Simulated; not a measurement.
# Ir_Mo in Na2MoO4 (Fd-3m), charge −2, part 2 of 2

Aim: the structure, spin and electronic states of Ir_Mo in Na2MoO4 (Fd-3m) with charge −2. The model is a cell of 56 host atoms with 1 Mo taken out and 1 Ir put in.

Plane-wave PAW DFT, PBEsol; relaxation and single points of a defect supercell at fixed charge in a uniform background.

So far: Starting point; Relaxing the atoms, PBEsol.

### Step 3. Single point on the relaxed structure

Level of this step: plane-wave PAW DFT, PBEsol; single point of a charged defect supercell on the structure relaxed with PBEsol.

This run also reports how far each state near the gap is spread, and the spin density at the nuclei.

The input, qm2_M1.point/input.yaml:

```yaml
crystal:
  checkpoint: "../qm2_M1.relax_smeared.run"
  host: checkpoint
total_charge: -2
basis:
  ecutwfc: 420
  xc_grid: 2
hamiltonian:
  xc: pbesol
kpoints:
  mp_grid: { grid: [1, 1, 1] }
magnetization:
  spin_polarized: true
  initial_magnetization: 1
  spin_locking: { lock_magnetization: hard }
scf:
  occupations: { method: fermi_dirac, width: 0.01 }
  max_iter: 80
output:
  forces: true
  eigenvalues: true
  charged_corrections:
    epsilon: 2.94
    static_epsilon: 6.43
    defect_position: [0.5, 0.5, 0.5]
  eigenstates: { localisation: true }
  populations: true
  efg: {}
  band_densities: [{ bands: [v1, v1] }, { bands: [c1, c1] }]
  write_density: true
  write_potential: true
  volumetric_format: npy
checkpoint:
  read: "../qm2_M1.relax_smeared.run"
  write: "../qm2_M1.point.run"
  compress: false
  write_wavefunctions: false
  write_every: 100000
```

Command:

```
$ dft run input.yaml --threads 4 --pin off --max-ram 7536MiB --backend cpu --events-out ev --progress --plain --runs-dir out
```

Numbers of over 12 decimals in the logs are rounded to 6 here.

Log:

```text
[...]
crystal.checkpoint: the structure is that of <dir>, a `relax` run, at its step 15: its result, under pbesol at a charge of -2 e; 56 atoms read, 0 with a starting moment; crystal.structure_sha256 for this input is
Mo, Ir: output.efg is read without spin–orbit coupling, which moves field gradients at and beside such atoms by some per cent and up to a factor of two; PAW files take it under magnetization.noncollinear and magnetization.spin_orbit
[...]
Crystal: 56 atoms, lattice volume = 750.032 Å³
Basis set: ecut = 420 eV, 14771 PW (Γ), exchange–correlation on 128×128×128 points (8 copies of the dense FFT grid, shifted against one another)
Bands: 283, of which v1, the nominal top of the filled ones, is band 227 counted from 1 (226 counted from 0)
Symmetry: 1 space group operations
[...]
k-points: 1
[...]
Starting moments: Σ|m| = 1 μB on 56 of 56 sites; this step starts from the density that it was given
[...]
SCF iter   1: F=—  HF=-87653.299995 eV  |F-HF|=—  |Δ(HF+E_count)|=         —  Δρ=3.64e-7 (↑3.64e-7 ↓3.56e-7)  dr2=7.54e-9  dr2_m=1.74e-11  M=1.000 μB ∫|m|=1.100 μB  β_m=0.30  ethr=5.27e-12  ⟨swp⟩=3.0  Hψ=1379  notcnv=0
[...]
spin=Collinear: Resta preconditioning applied to the charge; magnetization (m = ρ↑ − ρ↓) channel mixes plain (no charge-response kernel on spin).
SCF iter   2: F=-87653.299995 eV  HF=-87653.299995 eV  |F-HF|=1.89e-10  |Δ(HF+E_count)|=   1.12e-9  Δρ=1.13e-7 (↑1.12e-7 ↓1.13e-7)  dr2=3.80e-10  dr2_m=2.98e-12  M=1.000 μB ∫|m|=1.100 μB  ethr=1.67e-12  ⟨swp⟩=6.0  Hψ=2345  notcnv=0
SCF 1 converged in 2 iterations: F = -87653.299995 eV  dr2 = 3.80e-10
[...]
SCF converged after 2 iterations
Magnetization: 1.0000 μB (227.0000 up, 226.0000 down)
Absolute magnetization: 1.1055 μB (∫|ρ↑−ρ↓|, with the PAW one-centre terms)
[...]
Per-site moments (μB) at R_I (Å): [(0.000350703, 0.973464), (1.0495969256507495e-5, 0.937740), (0.00309091, 0.918935), [... 53 left out ...]
Free energy (F): -87653.299995 eV
[...]
Internal energy: -87653.299995 eV  (E = F + TS)
E sigma→0 (E₀):  -87653.299995 eV
Fermi energy:    8.283458 (↑ 8.285874, ↓ 8.235433) eV
[...]
--- Forces (eV/Å), atoms counted from 1 ---
  atom   1  Na    -0.00030450     0.00143623    -0.00078480
  atom   2  Na    -0.00026786    -0.00133509     0.00056854
  atom   3  Na     0.00106199     0.00103459     0.00078283
  atom   4  Na    -0.00004905    -0.00092297     0.00061513
  [... 2 atoms left out ...]
  atom   7  Na    -0.00020108    -0.00015280    -0.00090854
  atom   8  Na     0.00097313    -0.00041929     0.00117535
  [... 2 atoms left out ...]
  atom  11  Na    -0.00077437    -0.00038369     0.00077548
  [... 8 atoms left out ...]
  atom  20  Ir     0.00055169    -0.00133334     0.00232581
  [... 9 atoms left out ...]
  atom  30  O     -0.00026486     0.00229178     0.00434596
  [... 5 atoms left out ...]
  atom  36  O      0.00413931     0.00093255    -0.00234005
  [... 2 atoms left out ...]
  atom  39  O     -0.00497408     0.00487968    -0.00469338
  [... 9 atoms left out ...]
  atom  49  O     -0.00221205    -0.00429577    -0.00194309
  [... 7 atoms left out ...]
  max |Σ_I F_I| component: 1.45e-5 eV/Å
--- PAW observables at the nuclei: V_zz in 10²¹ V/m², potentials from the cell's mean, atoms counted from 1 ---
  [... 4 lines on atoms farther from the defect left out ...]
  atom   3  Na V_zz =    +1.429215   η = 0.9806   by run symmetry: allowed
            electrostatic potential = -979.156528 V   contact ρ = 5876.479177 e/Å³   contact ρ_s (e/Å³): all electrons +0.171590, valence +0.168853
  atom   4  Na V_zz =    +1.061236   η = 0.7147   by run symmetry: allowed
[...]
atom   7  Na V_zz =    +1.427440   η = 0.9803   by run symmetry: allowed
[...]
atom   8  Na V_zz =    +1.061485   η = 0.7158   by run symmetry: allowed
[...]
atom  11  Na V_zz =    +1.428660   η = 0.9805   by run symmetry: allowed
[...]
atom  20  Ir V_zz =   -65.510078   η = 0.0004   by run symmetry: allowed
[...]
atom  30  O  V_zz =   -11.960723   η = 0.7715   by run symmetry: allowed
[...]
atom  36  O  V_zz =   -11.964414   η = 0.7711   by run symmetry: allowed
[...]
atom  39  O  V_zz =   +12.466727   η = 0.0005   by run symmetry: allowed
[...]
atom  49  O  V_zz =   -11.966608   η = 0.7712   by run symmetry: allowed
[...]
--- Charged-cell corrections in eV (Makov–Payne, q = -2.000 e, ε = 2.940 of the electrons, 6.430 with the ions) ---
[...]
E_corr1          = +3.059000  (monopole, q²α_M/2εL)
  F Makov-Payne    = n/a  (the rows are of the electrons' constant alone; dft place-levels tells what screens the charge)
[...]
--- Band table (eV) ---
[...]
--- Löwdin populations: 56 sites ---
  site symbol       q [e]    m [muB]
     0     Na      8.2662     0.0005
     1     Na      8.2754     0.0004
     2     Na      8.2871     0.0077
     3     Na      8.2754     0.0005
  [... 2 atoms left out ...]
     6     Na      8.2870     0.0077
     7     Na      8.2754     0.0004
  [... 2 atoms left out ...]
    10     Na      8.2871     0.0077
  [... 8 atoms left out ...]
    19     Ir     15.6504     0.3826
  [... 9 atoms left out ...]
    29      O      6.8766     0.0217
  [... 5 atoms left out ...]
    35      O      6.8766     0.0216
  [... 2 atoms left out ...]
    38      O      7.0313     0.2974
  [... 9 atoms left out ...]
    48      O      6.8765     0.0215
  [... 7 atoms left out ...]
  spilling = 0.004946 (of n_electrons = 453.000000)
--- Band densities, each state counted as filled ---
  window                                       electrons  max residual (eV)  cut levels
  bands: [v1, v1]                    1.000000 + 1.000000             1.1e-5           1
  bands: [c1, c1]                    1.000000 + 1.000000             1.2e-5           2
```

Run time: 13 s. Hardware: 4 threads of Arm Neoverse V2, shared host; peak memory 1.4 GiB.

States next to the filling edge at the first k-point, on the run's own zero (eigenstates.tsv). The participation number counts the atoms that a state is spread over, of 56; bands count from 0.

| spin | band | energy (eV) | occupation | participation | largest share on | share |
| --- | --- | --- | --- | --- | --- | --- |
| down | 220 | 4.683 | 1.00 | 3.9 | O30 | 0.29 |
| down | 221 | 4.713 | 1.00 | 6.2 | O30 | 0.22 |
| down | 222 | 6.349 | 1.00 | 2.1 | O39 | 0.67 |
| down | 223 | 6.350 | 1.00 | 2.1 | O39 | 0.67 |
| down | 224 | 7.998 | 1.00 | 3.5 | Ir20 | 0.48 |
| down | 225 | 7.998 | 1.00 | 3.5 | Ir20 | 0.48 |
| down | 226 | 8.473 | 0.00 | 13.0 | Mo18 | 0.20 |
| down | 227 | 8.473 | 0.00 | 13.0 | Mo19 | 0.20 |
| down | 228 | 8.537 | 0.00 | 9.3 | Mo17 | 0.18 |
| down | 229 | 8.565 | 0.00 | 9.9 | Mo21 | 0.17 |
| down | 230 | 8.585 | 0.00 | 10.0 | Mo22 | 0.22 |
| up | 221 | 4.671 | 1.00 | 3.9 | O36 | 0.29 |
| up | 222 | 6.183 | 1.00 | 2.1 | O39 | 0.68 |
| up | 223 | 6.183 | 1.00 | 2.1 | O39 | 0.68 |
| up | 224 | 7.853 | 1.00 | 3.5 | Ir20 | 0.48 |
| up | 225 | 7.853 | 1.00 | 3.5 | Ir20 | 0.48 |
| up | 226 | 8.111 | 1.00 | 5.3 | Ir20 | 0.36 |
| up | 227 | 8.468 | 0.00 | 13.1 | Mo18 | 0.18 |
| up | 228 | 8.468 | 0.00 | 13.1 | Mo19 | 0.19 |
| up | 229 | 8.539 | 0.00 | 9.9 | Mo17 | 0.17 |
| up | 230 | 8.574 | 0.00 | 10.3 | Mo22 | 0.21 |
| up | 231 | 8.574 | 0.00 | 10.3 | Mo22 | 0.21 |

Under PBEsol at the zone centre alone, the highest filled state is spin up, spread over 5 of 56 atoms, and the lowest empty one, 0.36 eV above it, is spin up, spread over 13 of 56 atoms.

Valence electrons by atom (Löwdin), nearest atoms first, with the excess over far atoms of the same element, which can also hold differences between inequivalent host sites (the log counts sites from 0):

| atom | distance from the centre (Å) | electrons | excess |
| --- | --- | --- | --- |
| Ir20 | 0.38 | 15.650 | - |
| O39 | 1.74 | 7.031 | 0.321 |
| O36 | 1.92 | 6.877 | 0.166 |
| O30 | 1.93 | 6.877 | 0.166 |
| O49 | 1.93 | 6.877 | 0.166 |
| Na11 | 3.56 | 8.287 | 0.019 |
| Na7 | 3.56 | 8.287 | 0.019 |
| Na3 | 3.56 | 8.287 | 0.019 |

The largest moments in the atoms' spheres: O39 0.23, Ir20 0.19, O30 0.02, O36 0.02, O49 0.02, Mo22 0.02 μB.

Isotropic hyperfine couplings from the contact spin densities (Fermi contact term with core polarisation, no dipolar part), the largest:

| atom | isotope | distance from the centre (Å) | contact spin density (e/Å³) | A (MHz) |
| --- | --- | --- | --- | --- |
| Ir20 | 193Ir | 0.38 | 11.5 | 148.2 |
| O39 | 17O | 1.74 | 1.16 | -104.4 |
| Na7 | 23Na | 3.56 | 0.172 | 30.1 |
| Na11 | 23Na | 3.56 | 0.172 | 30.1 |
| Na3 | 23Na | 3.56 | 0.172 | 30.1 |
| O46 | 17O | 5.59 | 0.247 | -22.2 |
| Mo22 | 95Mo | 3.79 | 0.471 | -20.4 |
| O31 | 17O | 5.07 | 0.0995 | -8.9 |
| O35 | 17O | 5.07 | 0.0994 | -8.9 |
| O51 | 17O | 5.07 | 0.0994 | -8.9 |

Spin density in the ac plane at fractional y = 0.500, through the centre, with atoms of Mo and Ir within 0.45 Å of it.

Values in e/Å³, 13 rows by 16 columns, each cell a mean:
```
0.00 0.00 0.00 0.00 0.00 0.00 0.00 0.00 0.00 0.00 0.00 0.00 0.00 0.00 0.00 0.00
0.00 0.00 0.00 0.00 0.00 0.00 0.00 0.00 0.00 0.00 0.00 0.00 0.00 0.00 0.00 0.00
0.00 0.00 0.00 0.00 0.00 0.00 0.00 0.00 0.00 0.00 0.00 0.00 0.00 0.00 0.00 0.00
0.00 0.00 0.00 0.00 0.00 0.00 0.00 0.00 0.00 0.00 0.00 0.00 0.00 0.00 0.00 0.00
0.00 0.00 0.00 0.00 0.00 0.00 0.00 0.00 0.00 0.00 0.00 0.00 0.00 0.00 0.00 0.00
0.00 0.00 0.00 0.00 0.00 0.00 0.01 0.02 0.07 0.00 0.00 0.00 0.00 0.00 0.00 0.00
0.00 0.00 0.00 0.00 0.00 0.00 0.03 0.09 0.21 0.02 0.00 0.00 0.00 0.00 0.00 0.00
0.00 0.00 0.00 0.00 0.00 0.01 0.02 0.03 0.04 0.00 0.00 0.00 0.00 0.00 0.00 0.00
0.00 0.00 0.00 0.00 0.00 0.01 0.01 0.01 0.00 0.00 0.00 0.00 0.00 0.00 0.00 0.00
0.00 0.00 0.00 0.00 0.00 0.00 0.00 0.00 0.00 0.00 0.00 0.00 0.00 0.00 0.00 0.00
0.00 0.00 0.00 0.00 0.00 0.00 0.00 0.00 0.00 0.00 0.00 0.00 0.00 0.00 0.00 0.00
0.00 0.00 0.00 0.00 0.00 0.00 0.00 0.00 0.00 0.00 0.00 0.00 0.00 0.00 0.00 0.00
0.00 0.00 0.00 0.00 0.00 0.00 0.00 0.00 0.00 0.00 0.00 0.00 0.00 0.00 0.00 0.00
```
Columns run along a (9.1 Å), rows up along c (9.1 Å). Atoms in or near the plane, at fractional coordinates: Mo at (0.00, 0.00), Ir at (0.48, 0.48).

Valence density in the ac plane at fractional y = 0.500, through the centre, with atoms of Mo and Ir within 0.45 Å of it. It is the smooth field of the valence electrons, not physical close to the nuclei.

Values in e/Å³, 13 rows by 16 columns, each cell a mean:
```
4.4 1.4 0.2 0.1 0.0 0.0 0.0 0.0 0.0 0.0 0.0 0.0 0.0 0.2 0.7 3.5
0.4 0.3 0.2 0.1 0.1 0.1 0.1 0.0 0.0 0.1 0.1 0.1 0.1 0.2 0.3 0.4
0.1 0.1 0.1 0.0 0.0 0.1 0.1 0.0 0.0 0.1 0.1 0.0 0.0 0.1 0.1 0.1
0.0 0.0 0.1 0.0 0.0 0.1 0.1 0.0 0.0 0.1 0.1 0.0 0.0 0.0 0.0 0.0
0.0 0.1 0.1 0.1 0.1 0.1 0.2 0.2 0.2 0.2 0.2 0.1 0.1 0.1 0.1 0.0
0.0 0.0 0.1 0.0 0.1 0.2 0.6 2.1 1.5 0.4 0.2 0.1 0.0 0.1 0.1 0.0
0.0 0.0 0.0 0.0 0.1 0.3 2.4 7.7 6.0 1.0 0.2 0.1 0.0 0.0 0.0 0.0
0.0 0.1 0.1 0.1 0.1 0.2 1.3 4.1 2.7 0.5 0.2 0.1 0.0 0.1 0.1 0.0
0.0 0.1 0.1 0.1 0.1 0.1 0.2 0.3 0.2 0.2 0.1 0.1 0.0 0.1 0.1 0.0
0.0 0.0 0.1 0.0 0.0 0.1 0.1 0.0 0.0 0.0 0.1 0.0 0.0 0.0 0.0 0.0
0.1 0.1 0.1 0.1 0.0 0.1 0.1 0.0 0.0 0.1 0.1 0.0 0.0 0.1 0.1 0.1
1.1 0.5 0.2 0.1 0.0 0.1 0.1 0.0 0.0 0.1 0.1 0.1 0.1 0.2 0.4 0.9
5.6 1.8 0.2 0.1 0.0 0.0 0.0 0.0 0.0 0.0 0.0 0.0 0.0 0.1 0.8 4.7
```
Columns run along a (9.1 Å), rows up along c (9.1 Å). Atoms in or near the plane, at fractional coordinates: Mo at (0.00, 0.00), Ir at (0.48, 0.48).

Electrostatic potential energy in the ac plane at fractional y = 0.500, through the centre, with atoms of Mo and Ir within 0.45 Å of it. With pseudopotentials it is smooth inside the atoms' cores, unlike the true potential.

Ten even steps from '_' (-46 eV) to '@' (12 eV), each cell a mean:
```
____==%%@@@@@@@@@@@@@@@@@@@@@@@@@@@@@@@@@@%%**..__
..--**%%@@@@@@@@@@@@@@@@@@@@@@@@@@@@@@@@@@@@%%++..
**##%%@@@@@@@@@@@@@@@@@@@@@@@@@@@@@@@@@@@@@@%%%%##
%%@@@@@@@@@@@@@@@@@@@@@@@@@@@@@@@@@@@@@@@@@@@@@@@@
@@@@@@@@@@@@@@@@@@@@@@@@@@@@@@@@@@@@@@@@@@@@@@@@@@
@@@@@@@@@@@@@@@@@@@@@@@@@@@@@@@@@@@@@@@@@@@@@@@@@@
@@@@@@@@@@@@@@@@@@@@@@@@@@@@@@@@@@@@@@@@@@@@@@@@@@
@@@@@@@@@@@@@@@@@@@@@@@@@@@@@@@@@@@@@@@@@@@@@@@@@@
@@@@@@@@@@@@@@@@@@@@@@@@@@@@@@@@@@@@@@@@@@@@@@@@@@
@@@@@@@@@@@@@@@@@@@@%%%%##%%@@@@@@@@@@@@@@@@@@@@@@
@@@@@@@@@@@@@@@@@@%%++::::++%%@@@@@@@@@@@@@@@@@@@@
@@@@@@@@@@@@@@@@@@**..______++@@@@@@@@@@@@@@@@@@@@
@@@@@@@@@@@@@@@@@@**..______++%%@@@@@@@@@@@@@@@@@@
@@@@@@@@@@@@@@@@@@##--____..**@@@@@@@@@@@@@@@@@@@@
@@@@@@@@@@@@@@@@@@@@##++==**%%@@@@@@@@@@@@@@@@@@@@
@@@@@@@@@@@@@@@@@@@@@@%%%%%%@@@@@@@@@@@@@@@@@@@@@@
@@@@@@@@@@@@@@@@@@@@@@@@@@@@@@@@@@@@@@@@@@@@@@@@@@
@@@@@@@@@@@@@@@@@@@@@@@@@@@@@@@@@@@@@@@@@@@@@@@@@@
@@@@@@@@@@@@@@@@@@@@@@@@@@@@@@@@@@@@@@@@@@@@@@@@@@
@@@@@@@@@@@@@@@@@@@@@@@@@@@@@@@@@@@@@@@@@@@@@@@@@@
%%%%%%@@@@@@@@@@@@@@@@@@@@@@@@@@@@@@@@@@@@@@@@%%%%
--++##%%@@@@@@@@@@@@@@@@@@@@@@@@@@@@@@@@@@@@%%**==
__..++%%@@@@@@@@@@@@@@@@@@@@@@@@@@@@@@@@@@@@##--__
____--##@@@@@@@@@@@@@@@@@@@@@@@@@@@@@@@@@@%%**..__
```
Columns run along a (9.1 Å; values clipped at the 3rd and 97th percentile), rows up along c (9.1 Å). Atoms in or near the plane, at fractional coordinates: Mo at (0.00, 0.00), Ir at (0.48, 0.48).

From the caveats of place-levels on the PBEsol run of this state at the zone centre alone, each cut to its opening words:

- charge −2 (1 μB): it parts from the run that its charge is read beside by 2 carriers, of which the mean alone is read, by its potential at epsilon 2.94, taken for that of held [...]
- charge −2 (1 μB): its only k-point is the zone centre, where a defect's energies can be off by tenths of an eV or more
- charge −2 (1 μB): its alignment with the host at atomic sites is doubtful: the mean over the far sites moves by -0.1649 eV from their farther parts to their nearer, more than [...]
- charge −2 (1 μB): its displacements don't fall off away from the defect: farther atoms stand 0.076 Å off the host's places
- charge −2 (1 μB): flagged: stability check not made

### Step 4. What came out

| Item | Value |
| --- | --- |
| charge | −2 |
| total moment | 1.00 μB, locked in the input |
| energy gained in the first finished relaxation of this state as set up | 1.65 eV, from the randomly displaced start |
| largest displacement from the ideal sites | 0.38 Å |
| neighbours of Ir20 | O 1.85, O 1.85, O 1.85, O 2.12, Mo 3.41, O 3.43, O 3.43, O 3.43 Å |
| move of Ir20 off its site | 0.38 Å |
| highest filled state at the first k-point | spin up, spread over 5 of 56 atoms |
| lowest empty state at the first k-point | 0.36 eV above it, spin up, spread over 13 of 56 atoms |
| largest contact hyperfine coupling | 148 MHz (193Ir, Ir20) |

**Reading.** At charge −2 the cell relaxes by 1.65 eV from its start (a figure that depends in part on that start) in its first finished relaxation; after the last one (PBEsol) atoms stand up to 0.38 Å from the ideal sites; at the first k-point the highest filled state is spread over 5 of 56 atoms and the lowest empty one lies 0.36 eV above it. place-levels (PBEsol) holds charge −2 at 1 μB. The energy fell by 1.649 eV from the randomly displaced start; against the sites as typed, Ir20 ends farthest off, by 0.38 Å, once the mean shift is taken out. Against a neutral run at the same places, place-levels reads the difference in charge as narrow (1.35 Å where it is widest against the cell, wide from 1.57 Å); the carrier so read can be that of either run. Keep in mind: sampling at the zone centre alone can move energies of charged and open-shell states by tenths of an eV or more in cells of this size; PBEsol makes the gap too small and tends to spread out bound carriers; spin–orbit coupling, which can matter with heavy atoms, is left out.

[Logs are printed without paths, hosts, clocks, repeated set-up lines and the standing remarks that a program may print on its own settings, such as how far it seeks lower states.]

[Hosts, paths, dates, database ids (printed as entryN), source tags and the programs' standing remarks are cut or masked in the printed files.]

[A defect's name tells the site on which it was built; relaxed atoms can leave that site.]

[For some hosts the program warned that the k-mesh of the response run may be too coarse for force constants and the static dielectric constant; such warnings are not shown here.]
